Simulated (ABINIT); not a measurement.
PbS (Galena), treated twice.

The database entry behind the starting cell differs from later determinations by our own check (about 0.1 % short), so it need not match the best structure at ambient conditions.

```xyz
2
Lattice="0.0000 2.9657 2.9657 2.9657 0.0000 2.9657 2.9657 2.9657 0.0000" Properties=species:S:1:pos:R:3 pbc="T T T"
Pb    0.0000    0.0000    0.0000
S     2.9657    2.9657    2.9657
```

The cell and positions come from the Crystallography Open Database and are kept as given unless a step says otherwise. Spin-orbit coupling is left out unless a run names it.

The first (ABINIT, G0W0 on PBE, norm-conserving files, 4×4×4 mesh, 150 bands, screening to 163.3 eV, Godby-Needs plasmon pole) moved the gap on the mesh from 0.36 eV to 0.59 eV.

**Question.** What gap does the second give (ABINIT, evGW0 on PBE, norm-conserving files, 4×4×4 mesh, 150 bands, screening to 163.3 eV, Godby-Needs plasmon pole, carried to self-consistency)?

0.63 eV, that is +0.04 eV from the first. Updating the levels in G widens the gap a little.

The 4×4×4 mesh is coarse for this cell, which bears on the long-range parts of exchange and screening.

Where an edge is built on 6p states of lead, bismuth or thallium, scalar-relativistic gaps usually stand too wide, by a few tenths to over one eV.

Measured cost of this study's runs, whether or not they are used above (ABINIT, PBE, PbS, 2 atoms, cutoff 32 Ha), all on 4 MPI ranks of Arm Neoverse V1, shared host:

| run | k-mesh | bands | screening cutoff | frequencies | runs | wall time |
| --- | --- | --- | --- | --- | --- | --- |
| SCF | 6×6×6 | – | – | – | 1 | 13 s |
| states at fixed density | 4×4×4 | 158 | – | – | 1 | 51 s |
| screening | 4×4×4 | 150 | 6 Ha | plasmon pole | 1 | 55 s |
| G0W0 self-energy | 4×4×4 | 150 | 6 Ha | plasmon pole | 1 | 20 s |
| evGW0 self-energy, one cycle | 4×4×4 | 150 | 6 Ha | plasmon pole | 3 | 3.8 min each |

Each time is that of one step. Some steps read the files of earlier runs, which need not all be listed here.

[Paths, hosts, dates, memory and timing lines, banners, echoed tables and standing remarks are left out of the program output.]

[Logs are printed without paths, hosts, clocks, repeated set-up lines and the standing remarks that a program may print on its own settings, such as how far it seeks lower states.]

[Runs of the session that timed out or met a known fault of the program may be left out.]

[Hosts, paths, dates, database ids (printed as entryN), source tags and the programs' standing remarks are cut or masked in the printed files.]

[G0W0 gaps are taken among the corrected bands and points alone; a level outside them can change the order at an edge.]

[Where the unnamed code stands beside ABINIT at settings called matched, ABINIT's density can come from a denser mesh and the files from another edition; pairs whose starting gaps differed by over 0.03 eV were left out, so agreement reads better than it is.]
